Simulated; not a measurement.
# The interstitial B_i (void) in AlN (F-43m) at charge +1

One charge state (+1) of a interstitial in AlN (F-43m), run in a cell of 54 host atoms with 1 B put in.

Calculated with an electronic-structure code; plane-wave PAW DFT, r2SCAN; relaxation and single points of a defect supercell at fixed charge in a uniform background.

## (1) Set-up

The cell holds 55 atoms: 27 Al, 27 N and 1 B. Its edges and angles: a = 9.269 Å, b = 9.269 Å, c = 9.269 Å, α = 60.0°, β = 60.0°, γ = 60.0°. It derives from AlN (space group F-43m). Nearest the centre at fractional (0.167, 0.833, 0.833): B55 at 0.00 Å, N18 at 1.89 Å, N36 at 1.89 Å, N14 at 1.89 Å, N6 at 1.89 Å, Al35 at 2.18 Å, Al31 at 2.18 Å, Al23 at 2.18 Å. The cell carries charge +1.

Structure file:

```xyz
55
Lattice="0.0000 6.5542 6.5542 6.5542 0.0000 6.5542 6.5542 6.5542 0.0000" Properties=species:S:1:pos:R:3 pbc="T T T"
Al    0.0000    0.0000    0.0000
N     1.0924    1.0924    1.0924
Al    2.1847    2.1847    0.0000
N     3.2771    3.2771    1.0924
Al    4.3695    4.3695    0.0000
N     5.4618    5.4618    1.0924
Al    2.1847    0.0000    2.1847
N     3.2771    1.0924    3.2771
Al    4.3695    2.1847    2.1847
N     5.4618    3.2771    3.2771
Al    6.5542    4.3695    2.1847
N     7.6466    5.4618    3.2771
Al    4.3695    0.0000    4.3695
N     5.4618    1.0924    5.4618
Al    6.5542    2.1847    4.3695
N     7.6466    3.2771    5.4618
Al    8.7389    4.3695    4.3695
N     9.8313    5.4618    5.4618
Al    0.0000    2.1847    2.1847
N     1.0924    3.2771    3.2771
Al    2.1847    4.3695    2.1847
N     3.2771    5.4618    3.2771
Al    4.3695    6.5542    2.1847
N     5.4618    7.6466    3.2771
Al    2.1847    2.1847    4.3695
N     3.2771    3.2771    5.4618
Al    4.3695    4.3695    4.3695
N     5.4618    5.4618    5.4618
Al    6.5542    6.5542    4.3695
N     7.6466    7.6466    5.4618
Al    4.3695    2.1847    6.5542
N     5.4618    3.2771    7.6466
Al    6.5542    4.3695    6.5542
N     7.6466    5.4618    7.6466
Al    8.7389    6.5542    6.5542
N     9.8313    7.6466    7.6466
Al    0.0000    4.3695    4.3695
N     1.0924    5.4618    5.4618
Al    2.1847    6.5542    4.3695
N     3.2771    7.6466    5.4618
Al    4.3695    8.7389    4.3695
N     5.4618    9.8313    5.4618
Al    2.1847    4.3695    6.5542
N     3.2771    5.4618    7.6466
Al    4.3695    6.5542    6.5542
N     5.4618    7.6466    7.6466
Al    6.5542    8.7389    6.5542
N     7.6466    9.8313    7.6466
Al    4.3695    4.3695    8.7389
N     5.4618    5.4618    9.8313
Al    6.5542    6.5542    8.7389
N     7.6466    7.6466    9.8313
Al    8.7389    8.7389    8.7389
N     9.8313    9.8313    9.8313
B    10.9236    6.5542    6.5542
```

Known beforehand: the electronic dielectric constant, 4.64, and the static one, 8.51, computed on the host (DFPT, PBEsol, on the r2SCAN cell), and a cell off the functional's own equilibrium shifts the ionic part.

The cell's shortest repeat is 9.3 Å.

## (2) Relaxing the atoms, r2SCAN

Each atom starts 0.05 Å or so off its site in a random direction: a symmetric start keeps its symmetry, and would miss off-centre moves and Jahn–Teller distortions. Forces are taken at one point at (¼, ¼, ¼). The cell holds 1 electron fewer than the neutral one, with a uniform background that keeps it neutral on the whole.

qp1.relax/input.yaml reads:

```yaml
crystal:
  lattice:
    - [0.0, 2.18472995, 2.18472995]
    - [2.18472995, 0.0, 2.18472995]
    - [2.18472995, 2.18472995, 0.0]
  atoms:
    - { symbol: Al, position: [0.0, 0.0, 0.0] }
    - { symbol: "N", position: [0.25, 0.25, 0.25] }
  supercell: [3, 3, 3]
  defects:
    - { interstitial: { symbol: B, position: [0.166667, 0.833333, 0.833333] } }
total_charge: 1
basis:
  ecutwfc: 500
  xc_grid: 2
hamiltonian:
  xc: r2scan
  pseudopotentials: { kind: paw, paw: { folder: soft_1 } }
kpoints:
  mp_grid: { grid: [1, 1, 1], shift: [0.25, 0.25, 0.25] }
scf:
  occupations: { method: fixed }
  max_iter: 60
output:
  forces: true
  charged_corrections: { epsilon: 4.64, static_epsilon: 8.51 }
relax:
  f_tol: 0.02
  max_steps: 80
  random_displacement: { amplitude: 0.05, seed: 1116 }
checkpoint:
  write: "../qp1.relax.run"
  compress: false
  write_wavefunctions: true
  write_every: 100000
```

On the command line:

```sh
> dft run input.yaml --threads 4 --pin off --max-ram 7536MiB --backend cpu --events-out ev --progress --plain --runs-dir out
```

Numbers of over 12 decimals in the logs are rounded to 6 here.

Log:

```text
[... repeated set-up lines and file paths are left out, and long positions are rounded to six places ...]
Engine: dft, aarch64-unknown-linux-gnu
Pseudopotentials: kind: paw
Pseudopotential: Al, paw, valence charge 3, recommended cutoff 500 eV (meta_gga), soft_1/Al.paw
Pseudopotential: N, paw, valence charge 5, recommended cutoff 500 eV (meta_gga), soft_1/N.paw
Pseudopotential: B, paw, valence charge 3, recommended cutoff 500 eV (meta_gga), soft_1/B.paw
Functional definition: r2SCAN
  parameter k0 = 0.174
  parameter k1 = 0.065
  parameter a1 = 4.9479
  exchange = r2scan_x(k0 = k0, k1 = k1, a1 = a1)
  correlation = r2scan_c
Crystal: 55 atoms, lattice volume = 563.102 Å³
Basis set: ecut = 500 eV, 14331 PW (Γ), exchange–correlation on 144×144×144 points (8 copies of the dense FFT grid, shifted against one another)
Bands: 164, of which v1, the nominal top of the filled ones, is band 109 counted from 1 (108 counted from 0)
Symmetry: 1 space group operations
k-points: 1
Non-local potential: Al, projectors of the file, l = 0: 2, l = 1: 2, l = 2: 1
Non-local potential: N, projectors of the file, l = 0: 2, l = 1: 2, l = 2: 1
Non-local potential: B, projectors of the file, l = 0: 2, l = 1: 2, l = 2: 1
PAW form: soft (Blöchl's): semilocal exchange-correlation on the pseudo side does not see the compensation charge
PAW frozen core: Al, regenerated for the run's functional (the file was generated under x = pbe(κ = 0.804, μ = 0.219515), c = pbe(β = 0.066725))
PAW frozen core: N, regenerated for the run's functional (the file was generated under x = pbe(κ = 0.804, μ = 0.219515), c = pbe(β = 0.066725))
PAW frozen core: B, regenerated for the run's functional (the file was generated under x = pbe(κ = 0.804, μ = 0.219515), c = pbe(β = 0.066725))
PAW one-centre angular grid: Al, 302 points (default); XC on 160 Gauss nodes
PAW one-centre angular grid: N, 302 points (default); XC on 160 Gauss nodes
PAW one-centre angular grid: B, 302 points (default); XC on 223 of its mesh's 2233 points in the sphere
Initial density: superposition of atomic densities (chi_scale 0.1, normalization cell, long waves kept (reshape's long-wave potential 0.07 eV rms))
Initial wavefunctions: pseudopotential atomic-orbital guess
Functional: x = r2scan, c = r2scan; τ floored in thin density (d = 2e-4 eV/Å³)
SCF iter   1: F=—  HF=-25251.272595 eV  |F-HF|=—  |Δ(HF+E_count)|=         —  Δρ=1.40e-1  dr2=1.36e2  dr2_τ=1.53e1  ethr=3.10e-3  ⟨swp⟩=4.0  Hψ=540  notcnv=0  defer=52
preconditioner: auto → Resta (q_TF=auto, 2.329 Å⁻¹)  ε∞=3.3  [insulator: Δε(μ)=0.771 eV  Ē_g=15.204 eV  n_scr=112 (ndim 8)  ℏωp=23.1 eV  f_vac=0.000  ε∞_Penn≈3.3]
SCF iter   2: F=—  HF=-25217.269555 eV  |F-HF|=—  |Δ(HF+E_count)|=    3.40e1  Δρ=4.88e-2  dr2=9.98e0  dr2_τ=3.10e0  ethr=3.10e-3  ⟨swp⟩=3.0  Hψ=326  notcnv=0  defer=52
SCF iter   3: F=—  HF=-25219.940327 eV  |F-HF|=—  |Δ(HF+E_count)|=    2.67e0  Δρ=3.01e-2  dr2=4.82e0  dr2_τ=2.76e-1  ethr=3.10e-3  ⟨swp⟩=3.0  Hψ=284  notcnv=0  defer=52
SCF iter   4: F=—  HF=-25220.699315 eV  |F-HF|=—  |Δ(HF+E_count)|=   7.59e-1  Δρ=2.65e-2  dr2=6.13e0  dr2_τ=3.64e-1  ethr=2.21e-3  ⟨swp⟩=3.0  Hψ=214  notcnv=0  defer=52
SCF iter   5: F=—  HF=-25219.948391 eV  |F-HF|=—  |Δ(HF+E_count)|=   7.51e-1  Δρ=6.07e-3  dr2=2.71e-1  dr2_τ=1.31e-2  ethr=2.21e-3  ⟨swp⟩=2.0  Hψ=176  notcnv=0  defer=52
SCF iter   6: F=—  HF=-25219.938750 eV  |F-HF|=—  |Δ(HF+E_count)|=   9.64e-3  Δρ=2.68e-3  dr2=5.52e-2  dr2_τ=1.63e-3  ethr=1.24e-4  ⟨swp⟩=3.0  Hψ=199  notcnv=0  defer=53
SCF iter   7: F=—  HF=-25219.939989 eV  |F-HF|=—  |Δ(HF+E_count)|=   1.24e-3  Δρ=1.64e-3  dr2=2.12e-2  dr2_τ=1.12e-3  ethr=2.53e-5  ⟨swp⟩=2.0  Hψ=200  notcnv=0  defer=53
SCF iter   8: F=—  HF=-25219.940406 eV  |F-HF|=—  |Δ(HF+E_count)|=   4.17e-4  Δρ=1.82e-3  dr2=2.94e-2  dr2_τ=6.63e-4  ethr=9.74e-6  ⟨swp⟩=2.0  Hψ=225  notcnv=0  defer=53
SCF iter   9: F=—  HF=-25219.939019 eV  |F-HF|=—  |Δ(HF+E_count)|=   1.39e-3  Δρ=7.00e-4  dr2=4.24e-3  dr2_τ=8.44e-5  ethr=9.74e-6  ⟨swp⟩=2.0  Hψ=119  notcnv=0  defer=53
SCF iter  10: F=—  HF=-25219.938737 eV  |F-HF|=—  |Δ(HF+E_count)|=   2.82e-4  Δρ=4.85e-4  dr2=2.13e-3  dr2_τ=5.61e-5  ethr=1.94e-6  ⟨swp⟩=2.0  Hψ=166  notcnv=0  defer=53
SCF iter  11: F=—  HF=-25219.938652 eV  |F-HF|=—  |Δ(HF+E_count)|=   8.42e-5  Δρ=2.87e-4  dr2=7.53e-4  dr2_τ=5.87e-6  ethr=9.77e-7  ⟨swp⟩=1.0  Hψ=116  notcnv=0  defer=53
SCF iter  12: F=-25219.938613 eV  HF=-25219.938616 eV  |F-HF|=2.92e-6  |Δ(HF+E_count)|=   3.68e-5  Δρ=2.75e-5  dr2=6.07e-6  dr2_τ=5.08e-7  ethr=4.59e-9  ⟨swp⟩=3.0  Hψ=476  notcnv=0
SCF 1 converged in 12 iterations: F = -25219.938613 eV  dr2 = 6.07e-6
  greatest PAW one-centre occupation: 0.820 electrons in one spin orbital (limit 2), on the N atom at site 13 (counted from 0), in its partial waves of l = 0
relax step   1: F+E_penalty+E_count = -25219.93861280 eV  Δ(F+E_penalty+E_count) = +0.000e0 eV  max|allowed force component| = 3.048e0 eV/Å  Δτ_max = 0.0000 Å  (12 SCF iters, dr2 threshold 1.00e-5 eV, accepted)
[... the SCF cycles and remarks between the steps are left out from here to the last step ...]
relax step   2: F+E_penalty+E_count = -25221.47350938 eV  Δ(F+E_penalty+E_count) = -1.535e0 eV  max|allowed force component| = 1.456e0 eV/Å  Δτ_max = 0.0876 Å  (7 SCF iters, dr2 threshold 1.00e-4 eV, accepted)
relax step   3: F+E_penalty+E_count = -25223.50318996 eV  Δ(F+E_penalty+E_count) = -2.030e0 eV  max|allowed force component| = 1.368e0 eV/Å  Δτ_max = 0.1827 Å  (6 SCF iters, dr2 threshold 1.00e-4 eV, accepted)
relax step   4: F+E_penalty+E_count = -25223.33245007 eV  Δ(F+E_penalty+E_count) = +1.707e-1 eV  max|allowed force component| = 1.753e0 eV/Å  Δτ_max = 0.1953 Å  (6 SCF iters, dr2 threshold 1.00e-4 eV, rejected (line search))
relax step   5: F+E_penalty+E_count = -25223.93142182 eV  Δ(F+E_penalty+E_count) = -4.282e-1 eV  max|allowed force component| = 1.013e0 eV/Å  Δτ_max = 0.0977 Å  (8 SCF iters, accepted)
relax step   6: F+E_penalty+E_count = -25224.17045991 eV  Δ(F+E_penalty+E_count) = -2.390e-1 eV  max|allowed force component| = 4.874e-1 eV/Å  Δτ_max = 0.1000 Å  (6 SCF iters, dr2 threshold 1.00e-4 eV, accepted)
relax step   7: F+E_penalty+E_count = -25224.21632012 eV  Δ(F+E_penalty+E_count) = -4.586e-2 eV  max|allowed force component| = 5.111e-1 eV/Å  Δτ_max = 0.0542 Å  (5 SCF iters, dr2 threshold 5.50e-5 eV, accepted)
relax step   8: F+E_penalty+E_count = -25224.26213761 eV  Δ(F+E_penalty+E_count) = -4.582e-2 eV  max|allowed force component| = 4.069e-1 eV/Å  Δτ_max = 0.1067 Å  (6 SCF iters, dr2 threshold 6.04e-5 eV, accepted)
[...]
relax step  14: F+E_penalty+E_count = -25224.77494295 eV  Δ(F+E_penalty+E_count) = -2.032e-1 eV  max|allowed force component| = 6.315e-1 eV/Å  Δτ_max = 0.1988 Å  (6 SCF iters, dr2 threshold 1.00e-4 eV, accepted)
relax step  15: F+E_penalty+E_count = -25224.79402418 eV  Δ(F+E_penalty+E_count) = -1.908e-2 eV  max|allowed force component| = 7.941e-1 eV/Å  Δτ_max = 0.1311 Å  (6 SCF iters, dr2 threshold 1.00e-4 eV, accepted)
relax step  16: F+E_penalty+E_count = -25224.88207549 eV  Δ(F+E_penalty+E_count) = -8.805e-2 eV  max|allowed force component| = 4.011e-1 eV/Å  Δτ_max = 0.1083 Å  (5 SCF iters, dr2 threshold 1.00e-4 eV, accepted)
relax step  17: F+E_penalty+E_count = -25224.91510561 eV  Δ(F+E_penalty+E_count) = -3.303e-2 eV  max|allowed force component| = 2.652e-1 eV/Å  Δτ_max = 0.0603 Å  (5 SCF iters, dr2 threshold 4.10e-5 eV, accepted)
relax step  18: F+E_penalty+E_count = -25224.92223475 eV  Δ(F+E_penalty+E_count) = -7.129e-3 eV  max|allowed force component| = 3.816e-1 eV/Å  Δτ_max = 0.0925 Å  (6 SCF iters, dr2 threshold 1.79e-5 eV, accepted)
relax step  19: F+E_penalty+E_count = -25224.95123967 eV  Δ(F+E_penalty+E_count) = -2.900e-2 eV  max|allowed force component| = 1.081e-1 eV/Å  Δτ_max = 0.0242 Å  (4 SCF iters, dr2 threshold 6.37e-5 eV, accepted)
relax step  20: F+E_penalty+E_count = -25224.95582321 eV  Δ(F+E_penalty+E_count) = -4.584e-3 eV  max|allowed force component| = 8.188e-2 eV/Å  Δτ_max = 0.0153 Å  (5 SCF iters, dr2 threshold 9.38e-7 eV, accepted)
relax step  21: F+E_penalty+E_count = -25224.95802525 eV  Δ(F+E_penalty+E_count) = -2.202e-3 eV  max|allowed force component| = 4.691e-2 eV/Å  Δτ_max = 0.0166 Å  (6 SCF iters, dr2 threshold 5.38e-7 eV, accepted)
relax step  22: F+E_penalty+E_count = -25224.95886800 eV  Δ(F+E_penalty+E_count) = -8.427e-4 eV  max|allowed force component| = 2.772e-2 eV/Å  Δτ_max = 0.0115 Å  (5 SCF iters, dr2 threshold 7.22e-7 eV, accepted)
SCF iter   1: F=—  HF=-25224.959217 eV  |F-HF|=—  |Δ(HF+E_count)|=         —  Δρ=9.90e-5  dr2=6.84e-5  dr2_τ=1.62e-4  ethr=4.18e-7  ⟨swp⟩=4.0  Hψ=325  notcnv=0  defer=53
SCF iter   2: F=—  HF=-25224.958966 eV  |F-HF|=—  |Δ(HF+E_count)|=   2.51e-4  Δρ=5.18e-5  dr2=1.69e-5  dr2_τ=4.01e-7  ethr=3.14e-8  ⟨swp⟩=2.0  Hψ=251  notcnv=0  defer=48
SCF iter   3: F=—  HF=-25224.958963 eV  |F-HF|=—  |Δ(HF+E_count)|=   3.03e-6  Δρ=1.65e-5  dr2=1.35e-6  dr2_τ=2.91e-7  ethr=7.76e-9  ⟨swp⟩=3.0  Hψ=199  notcnv=0  defer=48
SCF iter   4: F=—  HF=-25224.958962 eV  |F-HF|=—  |Δ(HF+E_count)|=   7.78e-8  Δρ=4.92e-6  dr2=1.05e-7  dr2_τ=9.06e-9  ethr=6.21e-10  ⟨swp⟩=2.0  Hψ=223  notcnv=0  defer=48
SCF iter   5: F=-25224.958962 eV  HF=-25224.958962 eV  |F-HF|=7.17e-9  |Δ(HF+E_count)|=   4.09e-8  Δρ=1.57e-6  dr2=1.45e-8  dr2_τ=2.20e-9  ethr=4.59e-11  ⟨swp⟩=4.0  Hψ=387  notcnv=0
SCF 23 converged in 5 iterations: F = -25224.958962 eV  dr2 = 1.45e-8
relax step  23: F+E_penalty+E_count = -25224.95896248 eV  Δ(F+E_penalty+E_count) = -9.448e-5 eV  max|allowed force component| = 7.625e-3 eV/Å  Δτ_max = 0.0014 Å  (5 SCF iters, accepted)
NSCF: frozen V_eff on 1 k-points
the band table was solved once a step of the walk had ended and its energy, with any forces and stress, was formed, with the checks that follow a solve (951 applications of the Hamiltonian). They found nothing against the state; [...]
iter 1 solved again at ethr=6.60e-12 eV; its pass at ethr=3.10e-3 eV (dr2=1.44e-8 eV) is discarded
SCF iter   1: F=—  HF=-25224.958962 eV  |F-HF|=—  |Δ(HF+E_count)|=         —  Δρ=1.56e-6  dr2=1.45e-8  dr2_τ=2.20e-9  ethr=6.60e-12  ⟨swp⟩=1.0  Hψ=457  notcnv=0
SCF iter   2: F=-25224.958962 eV  HF=-25224.958962 eV  |F-HF|=8.15e-10  |Δ(HF+E_count)|=   1.29e-9  Δρ=6.06e-7  dr2=2.03e-9  dr2_τ=3.98e-10  ethr=6.60e-12  ⟨swp⟩=3.0  Hψ=375  notcnv=0
SCF 24 converged in 2 iterations: F = -25224.958962 eV  dr2 = 2.03e-9
NSCF: frozen V_eff on 1 k-points
the band table was solved once a step of the walk had ended and its energy, with any forces and stress, was formed, with the checks that follow a solve (627 applications of the Hamiltonian). They found nothing against the state; [...]
SCF converged after 2 iterations
Free energy (F): -25224.958962 eV
Harris-Foulkes:  -25224.958962 eV  (|F-HF|=8.15e-10)
Internal energy: -25224.958962 eV  (E = F + TS)
E sigma→0 (E₀):  -25224.958962 eV
Fermi energy:    9.010252 eV
--- Per-component energies (eV) ---
  E_band       = 340.304289
  E_kinetic    = 4313.137656
  E_local      = -5723.416359  (includes V_loc(G=0)·N_el)
  E_nonlocal   = 1183.738574
  E_hartree    = 2138.755624
  E_xc         = -2624.823467
  E_vxc        = -3214.546282  (∫ρ·V_xc dr)
  E_paw        = -16414.542644  (= ΣΔE_a)
  E_vpaw       = -667.413657  (= ΣTr[D̂ρ^β])
  E_aug_tail   = -0.000003  (compensation charges beyond the density's cutoff)
  E_vtau       = 171.293149  (kinetic-family band-sum trace: ∫τ·v_τ [+ j·A + Jᵃ·Aᵃ] dr)
  E_ewald      = -8095.368734
  E_core_change = -2.439611  (= ΣΔE_core)
  E_smearing   = -0.000000  (= −TS)
  E_closure    = 0.000000  (closes the sum)
  E_deformation_potential = 17.439219  (in the stress; not in F)
  Σ components = -25224.958962   (vs F -25224.958962, Δ=0.00e0)
--- Forces (eV/Å), atoms counted from 1 ---
  atom   1  Al    -0.00054975    -0.00236014    -0.00257279
  atom   2  N      0.00398307     0.00102275    -0.00029373
  [... 2 atoms left out ...]
  atom   5  Al    -0.00015817    -0.00588985    -0.00112770
  atom   6  N     -0.00290772     0.00348701     0.00286595
  [... 6 atoms left out ...]
  atom  13  Al    -0.00115244     0.00189506    -0.00486510
  atom  14  N     -0.00214413     0.00400335     0.00211139
  [... 3 atoms left out ...]
  atom  18  N     -0.00468647     0.00371084     0.00419301
  [... 4 atoms left out ...]
  atom  23  Al     0.00308716     0.00085534    -0.00059491
  [... 7 atoms left out ...]
  atom  31  Al     0.00116160    -0.00186161    -0.00032173
  [... 3 atoms left out ...]
  atom  35  Al    -0.00193531    -0.00084858    -0.00253452
  atom  36  N      0.00328419    -0.00097710    -0.00156247
  [... 18 atoms left out ...]
  atom  55  B      0.00749029    -0.00014382    -0.00062236
  max |Σ_I F_I| component: 1.35e-2 eV/Å
--- Charged-cell corrections in eV (Makov–Payne, q = +1.000 e, ε = 8.510) ---
  F (periodic)     = -25224.958962  (uncorrected; the corrections below are reported, never added to it)
  E_corr1          = +0.295917  (monopole, q²α_M/2εL)
  F Makov-Payne    = -25224.663046  (F + E_corr1; no measured alignment; for a localised charge, not one spread in a band: unchecked)
  no potential alignment in this run, which stands beside a crystal: run the host's input off dft write-host-input, and read the two finished runs by dft place-levels (neither reads a slab, a wire or a sheet, whose cell leaves a vacuum)
--- Band table (eV) ---
  k-point 0: bands = ["-9.8440", "-8.5545", "-8.3463", "-7.9507", [... 156 left out ...] "18.3724", "18.4495", "18.7366", "18.7410"]
--- Relaxed structure (23 steps of the walk, 22 accepted, 0 SCFs on fresh bases) ---
  F+E_penalty+E_count = -25224.95896248 eV   max|allowed force component| = 7.625e-3 eV/Å
  atoms:
    - { symbol: Al, position: [-0.017704, 0.036018, 0.035608] }
    - { symbol: N, position: [0.093174, 0.096029, 0.095617] }
    [... 2 atoms left out ...]
    - { symbol: Al, position: [-0.011819, -0.017241, 0.670891] }
    - { symbol: N, position: [0.088099, 0.059567, 0.776982] }
    [... 6 atoms left out ...]
    - { symbol: Al, position: [-0.011860, 0.671302, -0.017651] }
    - { symbol: N, position: [0.088112, 0.777396, 0.059170] }
    [... 3 atoms left out ...]
    - { symbol: N, position: [0.096945, 0.730530, 0.730127] }
    [... 4 atoms left out ...]
    - { symbol: Al, position: [0.342928, -0.007612, 0.669625] }
    [... 7 atoms left out ...]
    - { symbol: Al, position: [0.342929, 0.670026, -0.008004] }
    [... 3 atoms left out ...]
    - { symbol: Al, position: [0.340879, 0.658550, 0.658152] }
    - { symbol: N, position: [0.421322, 0.744887, 0.744486] }
    [... 18 atoms left out ...]
    - { symbol: B, position: [0.033925, 0.898090, 0.897719] }
```

It took 2.7 min on 4 threads of Arm Neoverse V1, shared host; peak memory 1.2 GiB; 10 min of CPU time.

The steps of the relaxation (22 of 23):

| step | energy less that of the first step (eV) | largest force component (eV/Å) |
| --- | --- | --- |
| 1 | 0.0000 | 3.0476 |
| 2 | -1.5349 | 1.4558 |
| 3 | -3.5646 | 1.3683 |
| 4 | -3.3938 | 1.7530 |
| 5 | -3.9928 | 1.0134 |
| 6 | -4.2318 | 0.4874 |
| 7 | -4.2777 | 0.5111 |
| 8 | -4.3235 | 0.4069 |
| 9 | -4.3449 | 0.1388 |
| 10 | -4.3546 | 0.2229 |
| 11 | -4.3759 | 0.3870 |
| 13 | -4.6331 | 0.9689 |
| 14 | -4.8363 | 0.6315 |
| 15 | -4.8554 | 0.7941 |
| 16 | -4.9435 | 0.4011 |
| 17 | -4.9765 | 0.2652 |
| 18 | -4.9836 | 0.3816 |
| 19 | -5.0126 | 0.1081 |
| 20 | -5.0172 | 0.0819 |
| 21 | -5.0194 | 0.0469 |
| 22 | -5.0203 | 0.0277 |
| 23 | -5.0203 | 0.0076 |

Relaxation step 4 was tried and not accepted.

The atoms that moved most (Å, from the sites as typed, ahead of the random displacement, the mean shift of all atoms taken out):

| atom | dx | dy | dz | length |
| --- | --- | --- | --- | --- |
| B55 | 0.845 | -0.445 | -0.445 | 1.053 |
| Al1 | 0.468 | 0.120 | 0.121 | 0.498 |
| N18 | -0.260 | -0.038 | -0.038 | 0.265 |
| N2 | 0.162 | 0.148 | 0.148 | 0.265 |
| N14 | 0.019 | -0.124 | 0.211 | 0.246 |
| N6 | 0.019 | 0.211 | -0.124 | 0.246 |
| Al13 | -0.087 | -0.190 | -0.047 | 0.214 |
| Al5 | -0.087 | -0.047 | -0.190 | 0.214 |

The largest force component ends at 0.0076 eV/Å, within the tolerance of 0.02 eV/Å. The energy fell by 5.02 eV, counted from the randomly displaced start.

Neighbours of B55 at the end:

| atom | distance (Å) |
| --- | --- |
| N14 | 1.503 |
| N6 | 1.503 |
| Al1 | 1.977 |
| Al13 | 2.031 |
| Al5 | 2.031 |
| N18 | 2.401 |
| Al37 | 2.630 |
| N38 | 2.691 |

Among the atoms that came to bonding distance: N6–B55 1.50 Å (from 1.89); N14–B55 1.50 Å (from 1.89).

(Part 1 of 2 ends here.)

[Logs are printed without paths, hosts, clocks, repeated set-up lines and the standing remarks that a program may print on its own settings, such as how far it seeks lower states.]

[Hosts, paths, dates, database ids (printed as entryN), source tags and the programs' standing remarks are cut or masked in the printed files.]

[A defect's name tells the site on which it was built; relaxed atoms can leave that site.]

[For some hosts the program warned that the k-mesh of the response run may be too coarse for force constants and the static dielectric constant; such warnings are not shown here.]
